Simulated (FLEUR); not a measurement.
# Collinear magnetic orders of MnSe with FLEUR, part 3 of 3

Wanted: the moments of MnSe and the energy of each order that was tried.

FLEUR MaX-R8.1; PBE with U = 4 eV on Mn d; all-electron FLAPW, Dirac cores, scalar-relativistic bands.

So far, largest spin moment in the muffin-tin sphere (μB): step 2 (run 1 (ferro +)) 4.70; step 3 (start 2: antiferro q=(0,1/2,1/2) +-) 4.68; step 4 (start 3: antiferro q=(0,0,1/2) +-) 4.62.

The database entry behind the starting cell differs from later determinations by our own check (about 0.4 % short), so it need not match the best structure at ambient conditions.

### Step 5. Run 4 (no spin polarisation)

A spinless run shows what the cell costs with no moments; under a U that can hold a penalty on part-filled orbitals beside the lost exchange.

The k list default-1 (kpts.xml, not shown) is a Γ-centred 8×8×8 mesh.

File inp.xml:

```
<?xml version="1.0" encoding="UTF-8" standalone="no"?>
<fleurInput fleurInputVersion="0.39">
   <comment>
      MnSe
   </comment>
   <calculationSetup>
      <cutoffs Kmax="3.6" Gmax="10.8" GmaxXC="10.8" numbands="0"/>
      <scfLoop itmax="120" minDistance="0.0001" maxIterBroyd="15" imix="Anderson" alpha="0.05" precondParam="0.0" spinf="2.0" sdNocoIR="T"/>
      <coreElectrons ctail="T" frcor="F" kcrel="0" coretail_lmax="0"/>
      <xcFunctional name="pbe" relativisticCorrections="F"/>
      <magnetism jspins="1"/>
      <soc l_soc="F" theta="0.0" phi="0.0" spav="F"/>
      <expertModes spex="0" secvar="F"/>
      <geometryOptimization l_f="F" forcealpha="1.0" forcemix="BFGS" epsdisp="0.00001" epsforce="0.00001"/>
      <ldaU l_linMix="F" mixParam="0.05" spinf="1.0"/>
   </calculationSetup>
   <cell>
      <bzIntegration valenceElectrons="31.0" mode="hist" fermiSmearingEnergy="0.00183747">
         <kPointListSelection listName="default-1"/>
         <xi:include xmlns:xi="http://www.w3.org/2001/XInclude" href="kpts.xml"> </xi:include>
      </bzIntegration>
      <xi:include xmlns:xi="http://www.w3.org/2001/XInclude" href="sym.xml"> </xi:include>
      <bulkLattice scale="1.0">
         <bravaisMatrix>
            <row-1>    0.0000000000000000     5.1400550589120000     5.1400550589120000</row-1>
            <row-2>    5.1400550589120000     0.0000000000000000     5.1400550589120000</row-2>
            <row-3>    5.1400550589120000     5.1400550589120000     0.0000000000000000</row-3>
         </bravaisMatrix>
      </bulkLattice>
   </cell>
   <atomSpecies>
      <species name="Manganese (Mn)" element="Mn" atomicNumber="25">
         <mtSphere radius="2.51" gridPoints="829" logIncrement="0.015"/>
         <atomicCutoffs lmax="10" lnonsphr="8"/>
         <electronConfig flipSpins="F">
            <coreConfig>(1s1/2) (2s1/2) (2p1/2) (2p3/2)</coreConfig>
            <valenceConfig>(3s1/2) (3p1/2) (3p3/2) (4s1/2) (3d3/2) (3d5/2)</valenceConfig>
            <stateOccupation state="(3d3/2)" spinUp="1.000000" spinDown="1.000000"/>
            <stateOccupation state="(3d5/2)" spinUp="1.500000" spinDown="1.500000"/>
         </electronConfig>
         <energyParameters s="4" p="4" d="3" f="4"/>
         <ldaU l="2" U="4.0" J="0.0" l_amf="F"/>
         <lo type="SCLO" l="0" n="3" eDeriv="0"/>
         <lo type="SCLO" l="1" n="3" eDeriv="0"/>
      </species>
      <species name="Selenium (Se)" element="Se" atomicNumber="34">
         <mtSphere radius="2.51" gridPoints="829" logIncrement="0.015"/>
         <atomicCutoffs lmax="10" lnonsphr="8"/>
         <electronConfig flipSpins="F">
            <coreConfig>(1s1/2) (2s1/2) (2p1/2) (2p3/2) (3s1/2) (3p1/2) (3p3/2)</coreConfig>
            <valenceConfig>(4s1/2) (3d3/2) (3d5/2) (4p1/2) (4p3/2)</valenceConfig>
            <stateOccupation state="(4p1/2)" spinUp="0.666667" spinDown="0.666667"/>
            <stateOccupation state="(4p3/2)" spinUp="1.333333" spinDown="1.333333"/>
         </electronConfig>
         <energyParameters s="4" p="4" d="3" f="4"/>
      </species>
   </atomSpecies>
   <atomGroups>
      <atomGroup species="Manganese (Mn)">
         <relPos label="                   1">.0000000000 .0000000000 .0000000000</relPos>
         <force calculate="T" relaxXYZ="TTT"/>
      </atomGroup>
      <atomGroup species="Selenium (Se)">
         <relPos label="                   2">1.000/2.000 1.000/2.000 1.000/2.000</relPos>
         <force calculate="T" relaxXYZ="TTT"/>
      </atomGroup>
   </atomGroups>
   <output dos="F" band="F" slice="F">
      <bandDOS minEnergy="-.5*Htr" maxEnergy="0.5*Htr" sigma="0.015" storeEVData="T"/>
      <plotting iplot="0" polar="F">
         <plot TwoD="T" vec1="  1.0  0.0  0.0" vec2="  0.0  1.0  0.0" vec3="  0.0  0.0  1.0" zero="  0.0  0.0  0.0" file="plot"/>
      </plotting>
      <moessbauerParams electricFieldGradient="F" isomerShift="F" coreHyperfine="F" valenceHyperfine="F"/>
   </output>
</fleurInput>
```

File crystal.txt:

```
MnSe
&input film=F cartesian=F /
0.00000000000  2.72000000000  2.72000000000
2.72000000000  0.00000000000  2.72000000000
2.72000000000  2.72000000000  0.00000000000
1.8897261246
1.0 1.0 1.0

2
25 0.00000000000  0.00000000000  0.00000000000
34 0.50000000000  0.50000000000  0.50000000000

&kpt div1=8 div2=8 div3=8 gamma=T /
```

Launch:

```
$ OMP_NUM_THREADS=1 inpgen -f crystal.txt > inpgen.log  # inp.xml is then edited as shown
$ OMP_NUM_THREADS=1 mpirun -n 4 fleur_MPI > fleur.log
```

Output:

```text
[banner, memory and clock lines left out]
Welcome to FLEUR        (www.flapw.de)
      MaX-Release 8.1          (www.max-centre.eu)

 ========== k-point set info ==========
 Selected k-point list: default-1
 k-point list type: mesh
 0 x 0 x 0
 Number of k points: 32

 [... set-up left out ...]
 no density matrix found ... skipping LDA+U
 Reset of history
 Iteration:     1   Distance:      22.30025354 me/bohr^3
 Iteration:     2   Distance:      28.52917289 me/bohr^3
 Iteration:     3   Distance:      26.50117686 me/bohr^3
 Iteration:     4   Distance:      24.98447057 me/bohr^3
[...]
<sumOfEigenvalues value="    -2080.1695607449">
               <coreElectrons value="-2051.4682835219"/>
               <valenceElectrons value="-28.7012772230"/>
            </sumOfEigenvalues>
         [... left out ...]
            <freeEnergy value="-3588.6923045683"/>
            <extrapolationTo0K value="-3588.6911132658"/>
         </totalEnergy>
         [... left out ...]
         <ldaUDensityMatrixConvergence>
            <distance spin="1" distance="0.000003"/>
         </ldaUDensityMatrixConvergence>
         <densityConvergence units="me/bohr^3">
            <chargeDensity spin="1" distance="0.0000454146"/>
         </densityConvergence>
      </iteration>
```

It took 11 s on 4 MPI ranks of Intel Xeon Platinum 8375C at 2.90GHz (Ice Lake), shared host; peak memory 0.24 GiB; 45 s of CPU time.

This step gave:

| Item | Value |
| --- | --- |
| free energy | -97653.2924 eV |
| program's band gap on this mesh (in a metal only a level spacing) | 0.01264 eV |
| final state | non-magnetic (no spin polarisation) |

It lies 4722 meV a seeded atom over the first start.

### Step 6. Energies of the orders

Free energies are divided by the number of seeded atoms, so that cells of unlike size compare. Wavevectors q in the names are fractions of the primitive cell's reciprocal vectors.

Orders:

| start | final state | typed order kept | energy over the lowest (meV a seeded atom) | largest sphere moment (μB) | net moment (μB a primitive cell) | mesh matched | CPU time (s) |
| --- | --- | --- | --- | --- | --- | --- | --- |
| ferro + | ferromagnetic | yes | 28.96 | 4.704 | 5 | yes | 80.88 |
| antiferro q=(0,1/2,1/2) +- | antiferromagnetic | yes | 20.07 | 4.677 | 0 | yes | 624.6 |
| antiferro q=(0,0,1/2) +- | antiferromagnetic | yes | 0 | 4.622 | 0 | yes | 333.8 |
| no spin polarisation | non-magnetic | - | 4751 | 0 | 0 | yes | 44.67 |

### Step 7. Summary of results

| Item | Value |
| --- | --- |
| lowest state found | antiferromagnetic (typed antiferro q=(0,0,1/2) +-) |
| largest site spin moment | 4.62 μB |
| next finished state | antiferromagnetic, 20.1 meV a seeded atom higher |
| spinless run over the lowest (under a U no clean measure of the moments) | 4751 meV a seeded atom |

The lowest state found is antiferromagnetic, reached from the start antiferro q=(0,0,1/2) +-, with moments up to 4.62 μB. The next finished state costs 20 meV a seeded atom. Under a U a spinless run can be left with part-filled orbitals, which the U penalises, or fall into a low-spin state, so its energy is no clean measure of what the moments gain. This is the lowest of 4 finished starts, no proof of the ground state.

[Logs and program files are shortened in this print: banners, set-up blocks, solver, clock and traceback lines can be left out without a mark of their own.]

[Logs are printed without paths, hosts, clocks, repeated set-up lines and the standing remarks that a program may print on its own settings, such as how far it seeks lower states.]

[Hosts, paths, dates, database ids (printed as entryN), source tags and the programs' standing remarks are cut or masked in the printed files.]

[Where a cell is said to come from a database of computed structures, the database is the Materials Project.]
